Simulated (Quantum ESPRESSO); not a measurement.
## Cr3Te4: parallel and opposed starts

Wanted: the moments of Cr3Te4 and the energy of each order that was tried.

Main program and level: Quantum ESPRESSO 7.5; LDA with U = 3.5 eV on Cr d (ortho-atomic projectors); plane waves with GBRV 1.5 LDA potentials, no spin-orbit coupling.

### 1. Set-up

It takes space group C2/m (No. 12, monoclinic). The conventional cell has a = 14.252 Å, b = 4.003 Å, c = 6.984 Å, α = 90.00°, β = 118.07°, γ = 90.00°. Cr has 6 Te at 2.80 to 2.83 Å nearest. Nearest to Cr lie 6 Te at 2.72 to 2.85 Å. Te has 5 Cr at 2.81 to 2.85 Å nearest. Nearest to Te lie 4 Cr at 2.72 to 2.80 Å. Farther neighbours and most contacts between anions are not listed.

The cell comes from Materials Project 2023-11-01, a database of computed structures, and need not be the stable phase.

### 2. Run 1, typed as ferro +++

The signs are those of the starting moments on the seeded atoms, the atoms that are given a moment.

File pw.in:

```
&CONTROL
  calculation = 'scf'
  prefix = 'pwscf'
  outdir = './tmp'
  pseudo_dir = './pseudo'
  disk_io = 'nowf'
/
&SYSTEM
  ibrav = 0
  celldm(1) = 8
  nat = 7
  ntyp = 2
  ecutwfc = 40
  ecutrho = 280
  nbnd = 49
  occupations = 'smearing'
  smearing = 'fd'
  degauss = 0.00367493
  nspin = 2
  starting_magnetization(1) = 0.2143
  starting_magnetization(2) = 0
/
&ELECTRONS
  conv_thr = 1.4d-08
  electron_maxstep = 150
  mixing_beta = 0.3
/
ATOMIC_SPECIES
Cr     51.9961 cr_lda_v1.5.uspp.F.UPF
Te    127.6000 te_lda_v1.uspp.F.UPF
CELL_PARAMETERS alat
   1.6832492465851   -0.4727373927783    0.0000000000000
   1.6832492465851    0.4727373927783    0.0000000000000
  -0.7761745805561    0.0000000000000    1.4557316848981
ATOMIC_POSITIONS crystal
Cr      0.0000000000    0.0000000000    0.0000000000
Cr      0.7406675000    0.7406675000    0.7228504200
Cr      0.2593325000    0.2593325000    0.2771495800
Te      0.6333312700    0.6333312700    0.9733652000
Te      0.3666687300    0.3666687300    0.0266348000
Te      0.8773875200    0.8773875200    0.5478417500
Te      0.1226124800    0.1226124800    0.4521582500
K_POINTS automatic
6 6 6 0 0 0
HUBBARD {ortho-atomic}
U Cr-3d 3.5000
```

The run is started by

```sh
$ OMP_NUM_THREADS=1 mpirun -n 4 pw.x -nk 4 -in pw.in > pw.out
```

Output:

```text
Program PWSCF v.7.5 starts

     Message from routine setup:
     using ibrav=0 with symmetry is DISCOURAGED, use correct ibrav instead

     K-points division:     npool     =       4
     Subspace diagonalization in iterative solution of the eigenvalue problem:

     G-vector sticks info
     --------------------
     sticks:   dense  smooth     PW     G-vecs:    dense   smooth      PW
     Sum        2271    1305    407                93851    40581    7097

     Using Slab Decomposition

     bravais-lattice index     =            0
     lattice parameter (alat)  =       8.0000  a.u.
     unit-cell volume          =    1186.1775 (a.u.)^3
     number of atoms/cell      =            7
     number of atomic types    =            2
     number of electrons       =        66.00
     number of Kohn-Sham states=           49
     kinetic-energy cutoff     =      40.0000  Ry
     charge density cutoff     =     280.0000  Ry
     scf convergence threshold =      1.4E-08
     mixing beta               =       0.3000
     number of iterations used =            8  plain     mixing
     Exchange-correlation= SLA  PZ   NOGX NOGC
                           (   1   1   0   0   0   0   0)
     Hubbard projectors: ortho-atomic
     Hubbard parameters of DFT+U (Dudarev formulation) in eV:
     U(Cr-3d) =  3.5000

     Internal variables: lda_plus_u =T, lda_plus_u_kind = 0

     Internal variables: orbital_resolved =F, hub_pot_fix =F, apply_U = F

     celldm(1)=   8.000000  celldm(2)=   0.000000  celldm(3)=   0.000000
     celldm(4)=   0.000000  celldm(5)=   0.000000  celldm(6)=   0.000000

     crystal axes: (cart. coord. in units of alat)
               a(1) = (   1.683249  -0.472737   0.000000 )
               a(2) = (   1.683249   0.472737   0.000000 )
               a(3) = (  -0.776175   0.000000   1.455732 )

     reciprocal axes: (cart. coord. in units 2 pi/alat)
               b(1) = (  0.297045 -1.057670  0.158380 )
               b(2) = (  0.297045  1.057670  0.158380 )
               b(3) = ( -0.000000  0.000000  0.686940 )

     PseudoPot. # 1 for Cr read from file:
     cr_lda_v1.5.uspp.F.UPF
     Pseudo is Ultrasoft + core correction, Zval = 14.0
     Generated by new atomic code, or converted to UPF format
     Using radial grid of  857 points,  6 beta functions with:
                l(1) =   0
                l(2) =   0
                l(3) =   1
                l(4) =   1
                l(5) =   2
                l(6) =   2
     Q(r) pseudized with  8 coefficients,  rinner =    0.950   0.950   0.950
                                                       0.950   0.950

     PseudoPot. # 2 for Te read from file:
     te_lda_v1.uspp.F.UPF
     Pseudo is Ultrasoft + core correction, Zval =  6.0
     Generated by new atomic code, or converted to UPF format
     Using radial grid of  891 points,  5 beta functions with:
                l(1) =   0
                l(2) =   0
                l(3) =   1
                l(4) =   1
                l(5) =   2
     Q(r) pseudized with  6 coefficients,  rinner =    1.800   1.800   1.800
                                                       1.800   1.800

     atomic species   valence    mass     pseudopotential
     Cr               14.00    51.99610     Cr( 1.00)
     Te                6.00   127.60000     Te( 1.00)

     Starting magnetic structure
     atomic species   magnetization
     Cr              0.214
     Te              0.000

      4 Sym. Ops., with inversion, found

   Cartesian axes

     site n.     atom                  positions (alat units)
         1        Cr     tau(   1) = (   0.0000000   0.0000000   0.0000000  )
         2        Cr     tau(   2) = (   1.9323979   0.0000000   1.0522763  )
         3        Cr     tau(   3) = (   0.6579260  -0.0000000   0.4034554  )
         4        Te     tau(   4) = (   1.3766074  -0.0000000   1.4169586  )
         5        Te     tau(   5) = (   1.2137165   0.0000000   0.0387731  )
         6        Te     tau(   6) = (   2.5285029   0.0000000   0.7975106  )
         7        Te     tau(   7) = (   0.0618210  -0.0000000   0.6582211  )

     number of k points=    68  Fermi-Dirac smearing, width (Ry)=  0.0037
                       cart. coord. in units 2pi/alat
        k(    1) = (   0.0000000   0.0000000   0.0000000), wk =   0.0046296
        k(    2) = (   0.0000000   0.0000000   0.1144900), wk =   0.0092593
        k(    3) = (   0.0000000   0.0000000   0.2289799), wk =   0.0092593
        k(    4) = (   0.0000000   0.0000000  -0.3434699), wk =   0.0046296
        k(    5) = (   0.0495074   0.1762783   0.0263966), wk =   0.0185185
        [... 63 further k-points ...]

     Dense  grid:    93851 G-vectors     FFT dimensions: (  75,  75,  72)

     Smooth grid:    40581 G-vectors     FFT dimensions: (  60,  60,  54)

     Check: negative core charge=   -0.000001
     Generating pointlists ...
     new r_m :   0.2654 (alat units)  2.1229 (a.u.) for type    1
     new r_m :   0.2654 (alat units)  2.1229 (a.u.) for type    2

     Initial potential from superposition of free atoms

     starting charge      62.9992, renormalised to      66.0000

     negative rho (up, down):  1.712E-03 1.100E-03

     STARTING HUBBARD OCCUPATIONS:

     =================== HUBBARD OCCUPATIONS ===================
     ------------------------ ATOM    1 ------------------------
     Tr[ns(  1)] (up, down, total) =   3.40000  0.00000  3.40000
     Atomic magnetic moment for atom   1 =   3.40000
     [... lines left out ...]
     ------------------------ ATOM    2 ------------------------
     Tr[ns(  2)] (up, down, total) =   3.40000  0.00000  3.40000
     Atomic magnetic moment for atom   2 =   3.40000
     [... lines left out ...]
     ------------------------ ATOM    3 ------------------------
     Tr[ns(  3)] (up, down, total) =   3.40000  0.00000  3.40000
     Atomic magnetic moment for atom   3 =   3.40000
     [... lines left out ...]
     Number of occupied Hubbard levels =   10.2000

     Atomic wfc used for Hubbard projectors are orthogonalized

     Starting wfcs are   46 randomized atomic wfcs +    3 random wfcs

     Self-consistent Calculation

     iteration #  1     ecut=    40.00 Ry     beta= 0.30
     Davidson diagonalization with overlap
     ethr =  1.00E-02,  avg # of iterations =  5.7

     =================== HUBBARD OCCUPATIONS ===================
     ------------------------ ATOM    1 ------------------------
     Tr[ns(  1)] (up, down, total) =   3.60250  0.23052  3.83302
     Atomic magnetic moment for atom   1 =   3.37198
     [... lines left out ...]
     ------------------------ ATOM    2 ------------------------
     Tr[ns(  2)] (up, down, total) =   3.59559  0.26107  3.85666
     Atomic magnetic moment for atom   2 =   3.33451
     [... lines left out ...]
     ------------------------ ATOM    3 ------------------------
     Tr[ns(  3)] (up, down, total) =   3.59559  0.26107  3.85666
     Atomic magnetic moment for atom   3 =   3.33451
     [... lines left out ...]
     Number of occupied Hubbard levels =   11.5463

     negative rho (up, down):  8.083E-04 2.732E-03

     total energy              =    -631.61620154 Ry
     estimated scf accuracy    <       2.14484822 Ry

     total magnetization       =     9.97 Bohr mag/cell
     absolute magnetization    =    10.75 Bohr mag/cell

     iteration #  2     ecut=    40.00 Ry     beta= 0.30
     Davidson diagonalization with overlap
     ethr =  3.25E-03,  avg # of iterations =  2.0

     negative rho (up, down):  5.171E-05 3.337E-03

     total energy              =    -632.06001192 Ry
     estimated scf accuracy    <       1.02354075 Ry

     total magnetization       =    10.43 Bohr mag/cell
     absolute magnetization    =    12.68 Bohr mag/cell

     iteration #  3     ecut=    40.00 Ry     beta= 0.30
     Davidson diagonalization with overlap
     ethr =  1.55E-03,  avg # of iterations =  1.0

     negative rho (up, down):  0.000E+00 5.158E-03

     total energy              =    -632.18809872 Ry
     estimated scf accuracy    <       0.07189778 Ry

     total magnetization       =    10.05 Bohr mag/cell
     absolute magnetization    =    12.23 Bohr mag/cell

     [... further iterations left out ...]

     iteration # 13     ecut=    40.00 Ry     beta= 0.30
     Davidson diagonalization with overlap
     ethr =  6.43E-10,  avg # of iterations =  2.4

     negative rho (up, down):  0.000E+00 1.013E-02

     total energy              =    -632.21821233 Ry
     estimated scf accuracy    <       0.00000017 Ry

     total magnetization       =    10.10 Bohr mag/cell
     absolute magnetization    =    13.29 Bohr mag/cell

     iteration # 14     ecut=    40.00 Ry     beta= 0.30
     Davidson diagonalization with overlap
     ethr =  2.54E-10,  avg # of iterations =  2.1

     negative rho (up, down):  0.000E+00 1.013E-02

     total energy              =    -632.21821243 Ry
     estimated scf accuracy    <       0.00000003 Ry

     total magnetization       =    10.10 Bohr mag/cell
     absolute magnetization    =    13.29 Bohr mag/cell

     iteration # 15     ecut=    40.00 Ry     beta= 0.30
     Davidson diagonalization with overlap
     ethr =  4.78E-11,  avg # of iterations =  3.5

     negative rho (up, down):  0.000E+00 1.013E-02

     total energy              =    -632.21821245 Ry
     estimated scf accuracy    <       0.00000001 Ry

     total magnetization       =    10.10 Bohr mag/cell
     absolute magnetization    =    13.29 Bohr mag/cell

     iteration # 16     ecut=    40.00 Ry     beta= 0.30
     Davidson diagonalization with overlap
     ethr =  2.19E-11,  avg # of iterations =  1.5

     negative rho (up, down):  0.000E+00 1.013E-02

     Magnetic moment per site  (integrated on atomic sphere of radius R)
     atom   1 (R=0.265)  charge= 12.4683  magn=  3.6829
     atom   2 (R=0.265)  charge= 12.4789  magn=  3.5520
     atom   3 (R=0.265)  charge= 12.4789  magn=  3.5520
     atom   4 (R=0.265)  charge=  3.2541  magn= -0.2379
     atom   5 (R=0.265)  charge=  3.2541  magn= -0.2379
     atom   6 (R=0.265)  charge=  3.2558  magn= -0.2818
     atom   7 (R=0.265)  charge=  3.2558  magn= -0.2818

     End of self-consistent calculation

     =================== HUBBARD OCCUPATIONS ===================
     ------------------------ ATOM    1 ------------------------
     Tr[ns(  1)] (up, down, total) =   4.33219  0.28394  4.61613
     Atomic magnetic moment for atom   1 =   4.04826
     [... lines left out ...]
     ------------------------ ATOM    2 ------------------------
     Tr[ns(  2)] (up, down, total) =   4.23234  0.34535  4.57769
     Atomic magnetic moment for atom   2 =   3.88699
     [... lines left out ...]
     ------------------------ ATOM    3 ------------------------
     Tr[ns(  3)] (up, down, total) =   4.23234  0.34535  4.57769
     Atomic magnetic moment for atom   3 =   3.88699
     [... lines left out ...]
     Number of occupied Hubbard levels =   13.7715

     Number of k-points >= 100: set verbosity='high' to print the bands.

     the Fermi energy is     7.9731 ev

!    total energy              =    -632.21821245 Ry
     estimated scf accuracy    <          3.2E-09 Ry
     smearing contrib. (-TS)   =      -0.00156256 Ry
     internal energy E=F+TS    =    -632.21664989 Ry

     The total energy is F=E-TS. E is the sum of the following terms:
     one-electron contribution =    -397.02314662 Ry
     hartree contribution      =     219.90262695 Ry
     xc contribution           =    -124.82003662 Ry
     ewald contribution        =    -330.59677602 Ry
     Hubbard energy            =       0.32068241 Ry

     total magnetization       =    10.10 Bohr mag/cell
     absolute magnetization    =    13.29 Bohr mag/cell

     convergence has been achieved in  16 iterations

=------------------------------------------------------------------------------=
   JOB DONE.
=------------------------------------------------------------------------------=
```

The job ended after 4.3 min (4 MPI ranks of Intel Xeon Platinum 8488C (Sapphire Rapids), shared host; peak memory 1.5 GiB).

Spin moment in the atom's sphere by atom:

```tsv
atom	spin moment in the atom's sphere (μB)
Cr1	3.68
Cr2	3.55
Cr3	3.55
Te4	-0.24
Te5	-0.24
Te6	-0.28
Te7	-0.28
```

Read from the output:

* smearing term TS: 0.02126 eV
* magnetization: 10.10 μB
* absolute magnetization: 13.29 μB
* final state: ferromagnetic

(Continued in part 2 of 3.)

[Logs and program files are shortened in this print: banners, set-up blocks, solver, clock and traceback lines can be left out without a mark of their own.]

[Logs are printed without paths, hosts, clocks, repeated set-up lines and the standing remarks that a program may print on its own settings, such as how far it seeks lower states.]

[Hosts, paths, dates, database ids (printed as entryN), source tags and the programs' standing remarks are cut or masked in the printed files.]

[Where a cell is said to come from a database of computed structures, the database is the Materials Project.]
